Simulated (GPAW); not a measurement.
# A resonance of the O K edge of ZnO (zincite, P6_3mc) against bond length

The cell was scaled uniformly, with the atoms at fixed fractional places, and the O K spectrum of atom 3 (4 Zn at 1.97 Å (tetrahedral, site symmetry 3m) at V × 1) was computed each time (GPAW, revPBE, full core hole (charged cell), 12-atom cell with 5.6 Å between holes, 5×5×5 k points, dipole transitions, Gaussian full width 0.9 eV up to 4 eV, rising linearly to 3.5 eV at 25 eV). One of the maxima over 12 eV that can be followed through the series is drawn at random; its energy counts from each run's own zero, the lowest empty level, and is refined by a parabola through three grid points.

| volume | nearest distance R (Å) | maximum (eV) |
| --- | --- | --- |
| V × 0.94 | 1.933 | 12.86 |
| V × 0.97 | 1.953 | 12.70 |
| V × 1 | 1.973 | ? |
| V × 1.03 | 1.993 | 12.38 |
| V × 1.06 | 2.012 | 12.23 |

A scattering resonance should follow E = a + b/R². Fit this to the given rows and predict the maximum at V × 1.

With x = 1/R²: 0.26763, 0.26218, 0.25176 and 0.24703 Å⁻², mean 0.25715; the mean of E is 12.543 eV. Σ(x − x̄)(E − Ē) = 0.008158 and Σ(x − x̄)² = 0.0002666, so b = 30.6 eV Å² and a = 12.543 − 30.6 × 0.25715 = 4.67 eV. The line passes the given rows within 0.00 eV. At R = 1.973 Å, x = 0.25689 and E = 12.53 eV. The run gives 12.54 eV: the interpolation misses by -0.01 eV, against a total move of 0.63 eV over the series. The offset a shouldn't be read as the rule's energy origin: the zero itself moves with volume. Over so small a range of R any smooth trend fits this form. The holes are only 5.6 Å apart, so the shape is probably not converged with cell size; no larger cell was run here. The mesh is coarse (0.27 Å⁻¹ between points), so small maxima may be mesh ripples.

Wall times in the study that this comes from, which may hold more runs than are used here (GPAW, revPBE, ZnO, cutoff 500 eV), all on 4 MPI ranks of AMD EPYC 9R14 (Zen 4), shared host:

| run | atoms | k-mesh | spectrum's k-mesh | empty bands | core hole | wall time |
| --- | --- | --- | --- | --- | --- | --- |
| SCF | 4 | 9×9×5 | – | – | – | 13 s |
| core-level spectrum | 12 | 4×4×4 | 5×5×5 | 88 | FCH | 2.2 min |
| core-level spectrum | 12 | 4×4×4 | 5×5×5 | 83 | FCH | 1.9 min |
| core-level spectrum | 12 | 4×4×4 | 5×5×5 | 85 | FCH | 2 min |
| core-level spectrum | 12 | 4×4×4 | 5×5×5 | 90 | FCH | 2.3 min |
| core-level spectrum | 12 | 4×4×4 | 5×5×5 | 93 | FCH | 2.5 min |

[Hosts, paths, dates, database ids (printed as entryN), source tags and the programs' standing remarks are cut or masked in the printed files.]

[Lists of maxima count a maximum above −3 eV only where it reaches 4 % of the highest in the window and stands out from its surroundings by 2 % of it (1.5 % where it reaches 55 %); shoulders and weaker maxima are passed over, and of the rest the first, up to two pre-edge ones and the few strongest are named.]
